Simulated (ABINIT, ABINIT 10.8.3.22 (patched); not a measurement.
# How slowly RPA converges: BaTe (Fm-3m)

Wanted: RPA correlation energy of BaTe (Fm-3m), with cost.

Program: ABINIT 10.8.3.22 (patched build). Level of theory: PBE and many-body steps on it, plane waves. Results are calculated unless marked as measured.

The database entry behind the starting cell differs from later determinations by our own check (about 0.2 % short), so it need not match the best structure at ambient conditions.

## (1) Starting point

The structure is cubic, space group Fm-3m (No. 225). Conventional cell: a = 6.986 Å, b = 6.986 Å, c = 6.986 Å, α = 90.00°, β = 90.00°, γ = 90.00°. Ba has 6 Te at 3.49 Å nearest. Te has 6 Ba at 3.49 Å nearest. Farther neighbours and most contacts between anions are not listed.

The cell and positions come from the Crystallography Open Database and are kept as given unless a step says otherwise. Spin-orbit coupling is left out unless a step names it.

## (2) Empty states on the mesh, 2×2×2 mesh, 293 bands

This step: ABINIT 10.8.3.22 (patched build); DFT, PBE, plane waves, norm-conserving pseudopotentials.

The sums over transitions need many empty states on a uniform mesh; this step solves for them.

Input file run.abi:

```
acell 3*1.0 Angstrom
rprim 
  -0.000000000000 3.493000000000 3.493000000000
  3.493000000000 -0.000000000000 3.493000000000
  3.493000000000 3.493000000000 -0.000000000000
ntypat 2
znucl 56 52
natom 2
typat 1 2
xred 
  0.000000000000 0.000000000000 0.000000000000
  0.500000000000 0.500000000000 0.500000000000
pp_dirpath "pseudos"
pseudos "Ba.upf, Te.upf"
ecut 34
ngkpt 2 2 2
nshiftk 1
shiftk 0 0 0
kptopt 1
chksymbreak 0
iscf -2
irdden 1
istwfk *1
nband 293
nbdbuf 26
tolwfr 1e-09
nstep 60
prtvol 0
indata_prefix "in"
outdata_prefix "out"
tmpdata_prefix "tmp"
```

Started as:

```bash
> abinit run.abi > log
```

Numbers of over 12 decimals in the logs are rounded to 6 here.

What it wrote:

```text
.Version 10.8.3.22 of ABINIT. v10.8.2 released Aug 2026.

 Symmetries : space group Fm -3 m (#225); Bravais cF (face-center cubic)
[... echo of the input left out ...]
== DATASET  1 ==================================================================
-   mpi_nproc: 1, omp_nthreads: -1 (-1 if OMP is not activated)

--- !DatasetInfo
iteration_state: {dtset: 1, }
dimensions: {natom: 2, nkpt: 3, mband: 293, nsppol: 1, nspinor: 1, nspden: 1, mpw: 5577, }
cutoff_energies: {ecut:  34.0, pawecutdg:  -1.0, }
electrons: {nelect:   2.60000000E+01, charge:   0.00000000E+00, occopt:   1.00000000E+00, tsmear:   1.00000000E-02, }

 Real(R)+Recip(G) space primitive vectors, cartesian coordinates (Bohr,Bohr^-1):
 R(1)=  0.0000000  6.6008134  6.6008134  G(1)= -0.0757482  0.0757482  0.0757482
 R(2)=  6.6008134  0.0000000  6.6008134  G(2)=  0.0757482 -0.0757482  0.0757482
 R(3)=  6.6008134  6.6008134  0.0000000  G(3)=  0.0757482  0.0757482 -0.0757482
 Unit cell volume ucvol=  5.7520461E+02 bohr^3
 Angles (23,13,12)=  6.00000000E+01  6.00000000E+01  6.00000000E+01 degrees

 getcut: wavevector=  0.0000  0.0000  0.0000  ngfft=  50  50  50
         ecut(hartree)=     34.000   => boxcut(ratio)=   2.04139

--- Pseudopotential description ------------------------------------------------
- Ba Generated using ONCVPSP code by D. R. Hamann
- 56.00000  10.00000  171031                  znucl, zion, pspdat
12 -101130 2 -1 1958                          pspcod,pspxc,lmax,lloc,mmax
     nproj     2     2     2
  pspatm : epsatm=   26.75150155
         --- l  ekb(1:nproj) -->
             0    6.667868    0.674319
             1    5.008801    0.408242
             2    2.532546    0.415477
 pspatm: atomic psp has been read  and splines computed

- Te Generated using ONCVPSP code by D. R. Hamann
- 52.00000  16.00000  171031                  znucl, zion, pspdat
12 -101130 2 -1 1294                          pspcod,pspxc,lmax,lloc,mmax
     nproj     2     2     2
  pspatm : epsatm=   36.72599971
         --- l  ekb(1:nproj) -->
[...]
pspatm: atomic psp has been read  and splines computed

--------------------------------------------------------------------------------

================================================================================
 prteigrs : about to open file out_EIG
 Non-SCF case, kpt    1 (  0.00000  0.00000  0.00000), residuals and eigenvalues=
  8.26E-11  9.03E-10  5.55E-10  5.24E-10  4.46E-10  1.48E-10  6.53E-11  1.23E-10
  2.78E-10  1.15E-10  5.96E-11  1.22E-10  2.95E-10  1.47E-10  1.08E-10  1.67E-10
  9.63E-10  8.16E-11  1.12E-10  5.05E-10  4.57E-11  9.62E-11  1.47E-10  4.33E-11
[...]
1.16E-04  3.44E-05  1.84E-04  2.46E-04  4.28E-04
 -1.1524E+00 -1.1524E+00 -1.1520E+00 -1.1520E+00 -1.1520E+00 -8.5830E-01
 -3.1210E-01 -3.1210E-01 -3.1210E-01 -2.1706E-01  1.3362E-01  1.3362E-01
  1.3362E-01  2.4209E-01  2.4232E-01  2.4232E-01  2.4232E-01  2.6525E-01
[...]
4.3090E+00  4.3500E+00  4.3535E+00  4.3535E+00  4.3944E+00  4.3944E+00
  4.3944E+00  4.4006E+00  4.4277E+00  4.4277E+00  4.4551E+00  4.4551E+00
  4.4552E+00  4.4817E+00  4.4818E+00  4.4819E+00  4.5715E+00
 prteigrs : prtvol=0 or 1, do not print more k-points.

--- !ResultsGS
iteration_state: {dtset: 1, }
comment   : Summary of ground state results
lattice_vectors:
- [ -0.0000000,   6.6008134,   6.6008134, ]
- [  6.6008134,  -0.0000000,   6.6008134, ]
- [  6.6008134,   6.6008134,  -0.0000000, ]
lattice_lengths: [   9.33496,    9.33496,    9.33496, ]
lattice_angles: [ 60.000,  60.000,  60.000, ] # degrees, (23, 13, 12)
lattice_volume:   5.7520461E+02
convergence: {deltae:  0.000E+00, res2:  0.000E+00, residm:  9.906E-10, diffor:  0.000E+00, }
etotal    :  -1.33080750E+02
entropy   :   0.00000000E+00
fermie    :   1.33616166E-01
cartesian_stress_tensor: null
pressure_GPa: null
xred      :
- [  0.0000E+00,   0.0000E+00,   0.0000E+00, Ba]
- [  5.0000E-01,   5.0000E-01,   5.0000E-01, Te]
cartesian_forces: null
force_length_stats: {min: null, max: null, mean: null, }

 Integrated electronic density in atomic spheres:
 ------------------------------------------------
 Atom  Sphere_radius  Integrated_density
[...]
================================================================================

 ----iterations are completed or convergence reached----

 Mean square residual over all n,k,spin=   33.109E-11; max=  99.056E-11
 reduced coordinates (array xred) for    2 atoms
       0.000000000000      0.000000000000      0.000000000000
       0.500000000000      0.500000000000      0.500000000000

 cartesian coordinates (angstrom) at end:
    1      0.000000     0.000000     0.000000
    2      3.493000     3.493000     3.493000
 length scales=  1.889726125908  1.889726125908  1.889726125908 bohr
              =  1.000000000000  1.000000000000  1.000000000000 angstroms
 prteigrs : about to open file out_EIG
 Eigenvalues (hartree) for nkpt=   3  k points:
 kpt#   1, nband=293, wtk=  0.12500, kpt=  0.0000  0.0000  0.0000 (reduced coord)
[...]
4.13917    4.28700    4.30905    4.30905    4.30905    4.34997    4.35348    4.35348
   4.39439    4.39439    4.39439    4.40059    4.42767    4.42768    4.45514    4.45515
   4.45520    4.48171    4.48183    4.48193    4.57146
 prteigrs : prtvol=0 or 1, do not print more k-points.

== END DATASET(S) ==============================================================
================================================================================

 -outvars: echo values of variables after computation  --------
            nband         293
             nkpt           3
          spgroup         225
 [... the other variables as echoed above ...]

 Calculation completed.
```

Wall time 3.3 min (1 MPI rank of Arm Neoverse V2, shared host); peak memory 0.16 GiB.

Numbers from this step:

```
gap                                                           : 1.541 eV
k of the valence top                                          : 0, 0, 0
k of the conduction bottom                                    : 0.5, 0.5, 0
least direct gap                                              : 1.914 eV
k points computed                                             : 3
lowest point of the top converged band, above the valence top : 108.2774 eV
```

On this mesh the gap is 1.541 eV.

The density comes from a self-consistent run that is not shown.

## (3) RPA energy: 2×2×2 mesh, 54 bands, screening to 43.5 eV

The RPA dielectric matrix is built and inverted for each q.

This step: RPA screening on PBE, plane waves, norm-conserving pseudopotentials.

Changes to run.abi since step 2:

```diff
@@ -20,10 +20,15 @@
 chksymbreak 0
-iscf -2
-irdden 1
 istwfk *1
-nband 293
-nbdbuf 26
-tolwfr 1e-09
-nstep 60
-prtvol 0
+occopt 1
+irdwfk 1
+optdriver 3
+nband 54
+ecuteps 1.6
+inclvkb 2
+awtr 1
+symchi 1
+gwcalctyp 1
+nfreqre 0
+nfreqim 8
+gwrpacorr 1
 indata_prefix "in"
```

Started as:

```bash
> abinit run.abi > log
```

What it wrote:

```text
.Version 10.8.3.22 of ABINIT. v10.8.2 released Aug 2026.

 Symmetries : space group Fm -3 m (#225); Bravais cF (face-center cubic)
[... echo of the input left out ...]
== DATASET  1 ==================================================================
-   mpi_nproc: 1, omp_nthreads: -1 (-1 if OMP is not activated)

--- !DatasetInfo
iteration_state: {dtset: 1, }
dimensions: {natom: 2, nkpt: 3, mband: 54, nsppol: 1, nspinor: 1, nspden: 1, mpw: 5577, }
cutoff_energies: {ecut:  34.0, pawecutdg:  -1.0, }
electrons: {nelect:   2.60000000E+01, charge:   0.00000000E+00, occopt:   1.00000000E+00, tsmear:   1.00000000E-02, }

 SCREENING: Calculation of the susceptibility and dielectric matrices

 Based on a program developped by R.W. Godby, V. Olevano, G. Onida, and L. Reining.
 Incorporated in ABINIT by V. Olevano, G.-M. Rignanese, and M. Torrent.
.Using double precision arithmetic ; gwpc =  8

[... cell and pseudopotentials left out ...]
--------------------------------------------------------------------------------

 ==== K-mesh for the wavefunctions ====
 Number of points in the irreducible wedge :     3
[... list of points left out ...]
 Together with 48 symmetry operations and time-reversal symmetry
 yields     8 points in the full Brillouin Zone.

 ==== Q-mesh for the screening function ====
 Number of points in the irreducible wedge :     3
[... list of points left out ...]
 Together with 48 symmetry operations and time-reversal symmetry
 yields     8 points in the full Brillouin Zone.

 setmesh: FFT mesh size selected  =    30x   30x   30
          total number of points  =        27000

 vcoul_init : cutoff-mode = AUXILIARY_FUNCTION
 q-points for optical limit:   1
     1)      0.000010    0.000020    0.000030

- screening: taking advantage of time-reversal symmetry
- Maximum band index for partially occupied states nbvw = 13
- Remaining bands to be divided among processors   nbcw = 41
- Number of bands treated by each node ~41

 Number of electrons calculated from density =   26.0000; Expected =   26.0000
 average of density, n =  0.045201
 r_s =    1.7415
 omega_plasma =   20.5084 [eV]

 calculating chi0 at frequencies [eV] :
  1    0.000000E+00    0.000000E+00
  2    0.000000E+00    1.343289E+03
  3    0.000000E+00    2.404413E+02
[...]
8    0.000000E+00    3.079585E+00
  9    0.000000E+00    5.512287E-01

--------------------------------------------------------------------------------
  q-point number  1        q = ( 0.000000, 0.000000, 0.000000) [r.l.u.]
--------------------------------------------------------------------------------
[... chi0 elements left out ...]
  [... further frequencies ...]

 For q-point:  0.000010 0.000020 0.000030
  dielectric constant =  11.5275
  dielectric constant without local fields =  13.8371

  Average fulfillment of the sum rule on Im[epsilon] for q-point    1 :     52.94  [%]
[... wings left out ...]
  q-point number  2        q = ( 0.500000, 0.000000, 0.000000) [r.l.u.]
--------------------------------------------------------------------------------
[... chi0 elements left out ...]
  [... further frequencies ...]

  Average fulfillment of the sum rule on Im[epsilon] for q-point    2 :     62.20  [%]

 [... 1 further q-points ...]
```

Run time: 6.5 s. Hardware: 1 MPI rank; peak memory 0.19 GiB.

Numbers from this step:

| Property | Result |
| --- | --- |
| ε∞ with local fields, on this mesh, along the program's q direction | 11.53 |
| the same without local fields | 13.84 |
| plasma frequency | 20.51 eV |
| plane waves in the screening matrix | 59 |
| RPA correlation energy | -10.64 eV |

Local fields lower ε∞ by 17 %. On a Γ-centred mesh this coarse the value itself is usually too large, while a short band sum pulls it down.

## (4) RPA energy: 2×2×2 mesh, 102 bands, screening to 70.7 eV

Changes to run.abi since step 3:

```diff
@@ -24,4 +24,4 @@
 optdriver 3
-nband 54
-ecuteps 1.6
+nband 102
+ecuteps 2.6
 inclvkb 2
```

Started as:

```bash
> abinit run.abi > log
```

What it wrote:

```text
.Version 10.8.3.22 of ABINIT. v10.8.2 released Aug 2026.

 Symmetries : space group Fm -3 m (#225); Bravais cF (face-center cubic)
[... echo of the input left out ...]
== DATASET  1 ==================================================================
-   mpi_nproc: 1, omp_nthreads: -1 (-1 if OMP is not activated)

--- !DatasetInfo
iteration_state: {dtset: 1, }
dimensions: {natom: 2, nkpt: 3, mband: 102, nsppol: 1, nspinor: 1, nspden: 1, mpw: 5577, }
cutoff_energies: {ecut:  34.0, pawecutdg:  -1.0, }
electrons: {nelect:   2.60000000E+01, charge:   0.00000000E+00, occopt:   1.00000000E+00, tsmear:   1.00000000E-02, }

 SCREENING: Calculation of the susceptibility and dielectric matrices

 Based on a program developped by R.W. Godby, V. Olevano, G. Onida, and L. Reining.
 Incorporated in ABINIT by V. Olevano, G.-M. Rignanese, and M. Torrent.
.Using double precision arithmetic ; gwpc =  8

[... cell and pseudopotentials left out ...]
--------------------------------------------------------------------------------

 ==== K-mesh for the wavefunctions ====
 Number of points in the irreducible wedge :     3
[...]
- Number of bands treated by each node ~89

 Number of electrons calculated from density =   26.0000; Expected =   26.0000
 average of density, n =  0.045201
 r_s =    1.7415
 omega_plasma =   20.5084 [eV]

 calculating chi0 at frequencies [eV] :
  1    0.000000E+00    0.000000E+00
  2    0.000000E+00    1.343289E+03
  3    0.000000E+00    2.404413E+02
[...]
8    0.000000E+00    3.079585E+00
  9    0.000000E+00    5.512287E-01

--------------------------------------------------------------------------------
  q-point number  1        q = ( 0.000000, 0.000000, 0.000000) [r.l.u.]
--------------------------------------------------------------------------------
[... chi0 elements left out ...]
  [... further frequencies ...]

 For q-point:  0.000010 0.000020 0.000030
  dielectric constant =  11.4733
  dielectric constant without local fields =  13.8526

  Average fulfillment of the sum rule on Im[epsilon] for q-point    1 :     73.10  [%]
[... wings left out ...]
  q-point number  2        q = ( 0.500000, 0.000000, 0.000000) [r.l.u.]
--------------------------------------------------------------------------------
[... chi0 elements left out ...]
  [... further frequencies ...]

  Average fulfillment of the sum rule on Im[epsilon] for q-point    2 :     81.03  [%]

 [... 1 further q-points ...]
```

The job ended after 14 s (1 MPI rank; peak memory 0.27 GiB).

This step gave:

* ε∞ with local fields, on this mesh, along the program's q direction: 11.47
* the same without local fields: 13.85
* plasma frequency: 20.51 eV
* plane waves in the screening matrix: 113
* RPA correlation energy: -15.77 eV

## (5) RPA energy: 2×2×2 mesh, 178 bands, screening to 108.8 eV

Changes to run.abi since step 4:

```diff
@@ -24,4 +24,4 @@
 optdriver 3
-nband 102
-ecuteps 2.6
+nband 178
+ecuteps 4
 inclvkb 2
```

Started as:

```bash
> abinit run.abi > log
```

What it wrote:

```text
.Version 10.8.3.22 of ABINIT. v10.8.2 released Aug 2026.

 Symmetries : space group Fm -3 m (#225); Bravais cF (face-center cubic)
[... echo of the input left out ...]
== DATASET  1 ==================================================================
-   mpi_nproc: 1, omp_nthreads: -1 (-1 if OMP is not activated)

--- !DatasetInfo
iteration_state: {dtset: 1, }
dimensions: {natom: 2, nkpt: 3, mband: 178, nsppol: 1, nspinor: 1, nspden: 1, mpw: 5577, }
cutoff_energies: {ecut:  34.0, pawecutdg:  -1.0, }
[...]
[... chi0 elements left out ...]
  [... further frequencies ...]

 For q-point:  0.000010 0.000020 0.000030
  dielectric constant =  11.4634
  dielectric constant without local fields =  13.8606

  Average fulfillment of the sum rule on Im[epsilon] for q-point    1 :     90.00  [%]
[... wings left out ...]
  q-point number  2        q = ( 0.500000, 0.000000, 0.000000) [r.l.u.]
--------------------------------------------------------------------------------
[... chi0 elements left out ...]
  [... further frequencies ...]

  Average fulfillment of the sum rule on Im[epsilon] for q-point    2 :     98.16  [%]

 [... 1 further q-points ...]
```

It took 37 s on 1 MPI rank; peak memory 0.52 GiB.

This step gave:

| Quantity | Value |
| --- | --- |
| ε∞ with local fields, on this mesh, along the program's q direction | 11.46 |
| the same without local fields | 13.86 |
| plasma frequency | 20.51 eV |
| plane waves in the screening matrix | 229 |
| RPA correlation energy | -20.89 eV |

## (6) RPA energy: 2×2×2 mesh, 267 bands, screening to 144.2 eV

Changes to run.abi since step 5:

```diff
@@ -24,4 +24,4 @@
 optdriver 3
-nband 178
-ecuteps 4
+nband 267
+ecuteps 5.3
 inclvkb 2
```

Started as:

```bash
> abinit run.abi > log
```

What it wrote:

```text
.Version 10.8.3.22 of ABINIT. v10.8.2 released Aug 2026.

 Symmetries : space group Fm -3 m (#225); Bravais cF (face-center cubic)
[... echo of the input left out ...]
== DATASET  1 ==================================================================
-   mpi_nproc: 1, omp_nthreads: -1 (-1 if OMP is not activated)

--- !DatasetInfo
iteration_state: {dtset: 1, }
dimensions: {natom: 2, nkpt: 3, mband: 267, nsppol: 1, nspinor: 1, nspden: 1, mpw: 5577, }
cutoff_energies: {ecut:  34.0, pawecutdg:  -1.0, }
[...]
[... chi0 elements left out ...]
  [... further frequencies ...]

 For q-point:  0.000010 0.000020 0.000030
  dielectric constant =  11.4608
  dielectric constant without local fields =  13.8644

  Average fulfillment of the sum rule on Im[epsilon] for q-point    1 :    104.37  [%]
[... wings left out ...]
  q-point number  2        q = ( 0.500000, 0.000000, 0.000000) [r.l.u.]
--------------------------------------------------------------------------------
[... chi0 elements left out ...]
  [... further frequencies ...]

  Average fulfillment of the sum rule on Im[epsilon] for q-point    2 :    112.76  [%]

 [... 1 further q-points ...]
```

Elapsed: 75 s, on 1 MPI rank; peak memory 0.73 GiB.

Numbers from this step:

```yaml
eps_infinity_with_local_fields_on_this_mesh_along_the_program_s_q_direction: 11.46
the_same_without_local_fields: 13.86
plasma_frequency: 20.51 eV
plane_waves_in_the_screening_matrix: 331
rpa_correlation_energy: -24.59 eV
```

## (7) RPA energy: 2×2×2 mesh, 102 bands, screening to 136.1 eV, 2 frequencies

Changes to run.abi since step 6:

```diff
@@ -24,4 +24,4 @@
 optdriver 3
-nband 267
-ecuteps 5.3
+nband 102
+ecuteps 5
 inclvkb 2
@@ -31,3 +31,3 @@
 nfreqre 0
-nfreqim 8
+nfreqim 2
 gwrpacorr 1
```

Started as:

```bash
> abinit run.abi > log
```

What it wrote:

```text
.Version 10.8.3.22 of ABINIT. v10.8.2 released Aug 2026.

 Symmetries : space group Fm -3 m (#225); Bravais cF (face-center cubic)
[... echo of the input left out ...]
== DATASET  1 ==================================================================
-   mpi_nproc: 1, omp_nthreads: -1 (-1 if OMP is not activated)

--- !DatasetInfo
iteration_state: {dtset: 1, }
dimensions: {natom: 2, nkpt: 3, mband: 102, nsppol: 1, nspinor: 1, nspden: 1, mpw: 5577, }
cutoff_energies: {ecut:  34.0, pawecutdg:  -1.0, }
[...]
[... chi0 elements left out ...]
  [... further frequencies ...]

 For q-point:  0.000010 0.000020 0.000030
  dielectric constant =  11.4521
  dielectric constant without local fields =  13.8526

  Average fulfillment of the sum rule on Im[epsilon] for q-point    1 :     70.94  [%]
[... wings left out ...]
  q-point number  2        q = ( 0.500000, 0.000000, 0.000000) [r.l.u.]
--------------------------------------------------------------------------------
[... chi0 elements left out ...]
  [... further frequencies ...]

  Average fulfillment of the sum rule on Im[epsilon] for q-point    2 :     79.30  [%]

 [... 1 further q-points ...]
```

Wall time 19 s (1 MPI rank); peak memory 0.34 GiB.

Numbers from this step:

```yaml
eps_infinity_with_local_fields_on_this_mesh_along_the_program_s_q_direction: 11.45
the_same_without_local_fields: 13.85
plasma_frequency: 20.51 eV
plane_waves_in_the_screening_matrix: 331
rpa_correlation_energy: -17.46 eV
```

## (8) The rungs together

Times are wall times on 1 MPI rank of Arm Neoverse V2, shared host, good to a factor of about two.

| bands | cutoff (eV) | plane waves | frequencies | E_c (eV/atom) | time |
| --- | --- | --- | --- | --- | --- |
| 54 | 43.5 | 59 | 8 | -5.321 | 6.5 s |
| 102 | 70.7 | 113 | 8 | -7.887 | 14 s |
| 178 | 108.8 | 229 | 8 | -10.443 | 37 s |
| 267 | 144.2 | 331 | 8 | -12.293 | 75 s |
| 102 | 136.1 | 331 | 2 | -8.729 | 19 s |

## (9) Outcome

```yaml
2x2x2_mesh_54_bands_screening_to_43p5_ev: -5.321 eV/atom
2x2x2_mesh_102_bands_screening_to_70p7_ev: -7.887 eV/atom
2x2x2_mesh_178_bands_screening_to_108p8_ev: -10.443 eV/atom
2x2x2_mesh_267_bands_screening_to_144p2_ev: -12.293 eV/atom
limit_by_the_two_highest_rungs: -15.81 eV/atom
```

Rows off the diagonal of bands and cutoff are checks and stay out of the ladder. The energy is still falling: −1.850 eV/atom over the last rung. A line in cutoff^(−3/2) puts the limit near -15.81 eV/atom, 29 % beyond the top rung; the pair below gives -13.26, so the estimate is rough. The value holds the valence electrons of these pseudopotentials alone, on one mesh; differences between structures converge far faster than the total.

[Paths, hosts, dates, memory and timing lines, banners, echoed tables and standing remarks are left out of the program output.]

[Logs are printed without paths, hosts, clocks, repeated set-up lines and the standing remarks that a program may print on its own settings, such as how far it seeks lower states.]

[Runs of the session that timed out or met a known fault of the program may be left out.]

[Hosts, paths, dates, database ids (printed as entryN), source tags and the programs' standing remarks are cut or masked in the printed files.]

[G0W0 gaps are taken among the corrected bands and points alone; a level outside them can change the order at an edge.]

[Where the unnamed code stands beside ABINIT at settings called matched, ABINIT's density can come from a denser mesh and the files from another edition; pairs whose starting gaps differed by over 0.03 eV were left out, so agreement reads better than it is.]
